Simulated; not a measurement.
## Magnetic state of hypothetical Cr3Pd from several starts

Does hypothetical Cr3Pd prefer parallel or opposed moments?

Method: PBE; plane-wave spin-polarised DFT, collinear, default PAW files, relaxation of atoms and cell.

This is a report of a sequence of runs, with most program output left out.

## (1) Set-up

It takes space group Pm-3m (No. 221, cubic). Conventional cell: a = 3.856 Å, b = 3.856 Å, c = 3.856 Å, α = 90.00°, β = 90.00°, γ = 90.00°. Cr has 8 Cr at 2.73 Å and 4 Pd at 2.73 Å nearest. Nearest to Pd lie 12 Cr at 2.73 Å. invented: Ni3Pt (Pm-3m) with Cr for Ni, Pd for Pt. Farther neighbours are not listed.

## (2) Coarse relaxation

Lattice and positions are set free, within the symmetry that the program keeps.

The input, input.yaml:

```yaml
crystal:
  lattice:
    - [3.856455, 0.0, 0.0]
    - [0.0, 3.856455, 0.0]
    - [0.0, 0.0, 3.856455]
  atoms:
    - { symbol: Cr, position: [0.5, 0.0, 0.5], spin: 2.5 }
    - { symbol: Cr, position: [0.0, 0.5, 0.5], spin: 2.5 }
    - { symbol: Cr, position: [0.5, 0.5, 0.0], spin: 2.5 }
    - { symbol: Pd, position: [0.0, 0.0, 0.0] }
magnetization:
  spin_polarized: true
kpoints:
  mp_grid: { grid: [8, 8, 8] }
hamiltonian:
  xc: pbe
scf:
  occupations: { method: fermi_dirac, width: 0.05 }
  lower_state_search: "off"
relax:
  adjacent_minimum: "off"
  f_tol: 0.05
  max_steps: 40
  cell: { stress_tol: 0.5 }
```

Command:

```sh
> dft run input.yaml --threads 2 --pin off --max-ram 5120MiB --backend cpu --events-out ev --progress --plain --runs-dir out
```

Elapsed: 33 s, on 2 threads of Arm Neoverse V1, shared host; peak memory 0.38 GiB; 64 s of CPU time.

The steps of the relaxation:

| step | energy less that of the first step (eV) | largest force component (eV/Å) | pressure (GPa) | volume (Å³) |
| --- | --- | --- | --- | --- |
| 1 | 0.0000 | 0.0000 | -22.41 | 57.35 |
| 2 | -0.5410 | 0.0000 | 4.82 | 49.37 |
| 3 | -0.5541 | 0.0000 | -1.17 | 50.62 |
| 4 | -0.5552 | 0.0000 | -0.01 | 50.36 |
| 5* | -0.5520 | 0.0000 | 0.03 | 50.36 |

Relaxation steps marked * repeat the geometry before them on a plane-wave basis chosen anew for their cell, so energy and pressure can jump there.

Forces are held to the 48 operations that the run works with; a distortion that breaks them can't arise in this run.

| conventional cell, symmetrised | before | after | change |
| --- | --- | --- | --- |
| a (Å) | 3.856 | 3.693 | -4.2 % |
| b (Å) | 3.856 | 3.693 | -4.2 % |
| c (Å) | 3.856 | 3.693 | -4.2 % |
| volume (Å³/atom) | 14.34 | 12.59 | -12.2 % |

The relaxed structure:

```cif
data_structure
_symmetry_space_group_name_H-M 'P 1'
_symmetry_Int_Tables_number 1
_cell_length_a 3.6929
_cell_length_b 3.6929
_cell_length_c 3.6929
_cell_angle_alpha 90.000
_cell_angle_beta 90.000
_cell_angle_gamma 90.000
_cell_volume 50.36
loop_
_atom_site_label
_atom_site_type_symbol
_atom_site_fract_x
_atom_site_fract_y
_atom_site_fract_z
_atom_site_occupancy
Cr1 Cr 0.50000 0.00000 0.50000 1
Cr2 Cr 0.00000 0.50000 0.50000 1
Cr3 Cr 0.50000 0.50000 0.00000 1
Pd4 Pd 0.00000 0.00000 0.00000 1
```

The relaxation ends with a pressure of 0.03 GPa.

## (3) Relaxing the structure

This relaxation starts from the cell in which the run before ended, with a plane-wave basis chosen for that cell.

input.yaml, the sections that differ from step 2:

```yaml
crystal:
  lattice:
    - [3.69289158, 0.0, 0.0]
    - [0.0, 3.69289158, 0.0]
    - [0.0, 0.0, 3.69289158]
  atoms:
    - { symbol: Cr, position: [0.5, 0.0, 0.5], spin: 2.5 }
    - { symbol: Cr, position: [0.0, 0.5, 0.5], spin: 2.5 }
    - { symbol: Cr, position: [0.5, 0.5, 0.0], spin: 2.5 }
    - { symbol: Pd, position: [0.0, 0.0, 0.0] }
kpoints:
  mp_grid: { grid: [12, 12, 12] }
relax:
  adjacent_minimum: "off"
  f_tol: 0.01
  max_steps: 60
  cell: {}
# magnetization, hamiltonian, scf: as in step 2
```

Wall time 29 s (2 threads); peak memory 0.48 GiB.

Little changed from the start: no atom moved by 0.005 Å and no cell edge by 0.1 %.

## (4) Order 1, typed as ferro +++

A self-consistent run from these starting moments shows which magnetic state they lead to.

All moments start parallel, the simplest order.

input.yaml, as its differences from that of step 3:

```diff
@@ -19,6 +19,11 @@
   lower_state_search: "off"
-relax:
-  adjacent_minimum: "off"
-  f_tol: 0.01
-  max_steps: 60
-  cell: {}
+checkpoint:
+  write: ground.run
+  compress: false
+  write_wavefunctions: false
+  write_every: 100000
+output:
+  write_density: true
+  write_potential: true
+  elf: true
+  volumetric_format: npy
```

Wall time 25 s (2 threads); peak memory 0.46 GiB.

The site moment vanishes on all atoms.

The run ends non-magnetic by the rule used here (no moment over 0.15 μB; the largest is 0.000).

Valence density in the ac plane at fractional y = 0.000, with atoms of Cr and Pd within 0.2 Å of it. It is the smooth field of the valence electrons, not physical close to the nuclei.

Ten even steps from '0' (0 e/Å³) to '9' (21 e/Å³), each cell a mean:
```
64200000000135
32100000000013
10000000000001
00000000000000
00000012100000
00000256410000
00000379620000
00000267510000
00000023200000
00000000000000
00000000000000
32100000000012
54200000000024
65300000000136
```
Columns run along a (3.7 Å), rows up along c (3.7 Å). Atoms in or near the plane, at fractional coordinates: Cr at (0.50, 0.50), Pd at (0.00, 0.00).

ELF in the ac plane at fractional y = 0.000, with atoms of Cr and Pd within 0.2 Å of it. It is the smooth field of the valence electrons, not physical close to the nuclei.

Ten even steps from '0' (0.12) to '9' (0.94), each cell a mean:
```
34431222211343
44421211121244
43211100011223
11110001001111
11100256410121
22101589840012
22102799961012
22101699850012
12100367520122
11110012100111
32211000001123
44321111111244
34421222211344
13431122211443
```
Columns run along a (3.7 Å), rows up along c (3.7 Å). Atoms in or near the plane, at fractional coordinates: Cr at (0.50, 0.50), Pd at (0.00, 0.00).

## (5) Run 2 (antiferro q=(0,1/2,1/2) +−+−+−)

Wavevectors q are in fractions of the reciprocal vectors of the first cell as typed.

Opposed moments come next; the k mesh has the same density, so that energies compare.

This order needs a doubled cell of 8 atoms.

input.yaml, the sections that differ from step 4:

```yaml
crystal:
  lattice:
    - [3.69289158, 0.0, 0.0]
    - [0.0, 7.38578316, 0.0]
    - [0.0, 3.69289158, 3.69289158]
  atoms:
    - { symbol: Cr, position: [0.5, 0.75, 0.5], spin: 2.5 }
    - { symbol: Cr, position: [0.5, 0.25, 0.5], spin: -2.5 }
    - { symbol: Cr, position: [0.0, 0.0, 0.5], spin: 2.5 }
    - { symbol: Cr, position: [0.0, 0.5, 0.5], spin: -2.5 }
    - { symbol: Cr, position: [0.5, 0.25, 0.0], spin: 2.5 }
    - { symbol: Cr, position: [0.5, 0.75, 0.0], spin: -2.5 }
    - { symbol: Pd, position: [0.0, 0.0, 0.0] }
    - { symbol: Pd, position: [0.0, 0.5, 0.0] }
kpoints:
  mp_grid: { grid: [12, 6, 12] }
# magnetization, hamiltonian, scf, checkpoint: as in step 4
# output: removed
```

The job ended after 4.8 min (2 threads; peak memory 1.6 GiB).

The site moment vanishes on all atoms.

The run ends non-magnetic by the rule used here (no moment over 0.15 μB; the largest is 0.000).

## (6) Outcome

| Item | Value |
| --- | --- |
| lowest state found | non-magnetic |
| starts that kept a moment | 0 of 2 |

What this shows: None of the 2 starts keeps a moment, so these runs find no magnetism at this level; orders in larger cells may still exist. The runs' energies spread over under 0.001 meV an atom. Over both relaxations the volume changed by -12.2 %. The shortest Cr–Cr distance went from 2.73 to 2.61 Å.

Caveats: Only free energies at a smearing of 0.05 eV are compared; with states at the Fermi level the differences shift at zero width. Only the starts of this study were tried, which is no proof of the ground state: further patterns and wavevectors are not in the ranking. The program's own search for lower states was off in the run that this rests on. The compound is invented; its stability against other structures was not tested.

[Logs and program files are shortened in this print: banners, set-up blocks, solver, clock and traceback lines can be left out without a mark of their own.]

[Logs are printed without paths, hosts, clocks, repeated set-up lines and the standing remarks that a program may print on its own settings, such as how far it seeks lower states.]

[Hosts, paths, dates, database ids (printed as entryN), source tags and the programs' standing remarks are cut or masked in the printed files.]

[Where a cell is said to come from a database of computed structures, the database is the Materials Project.]
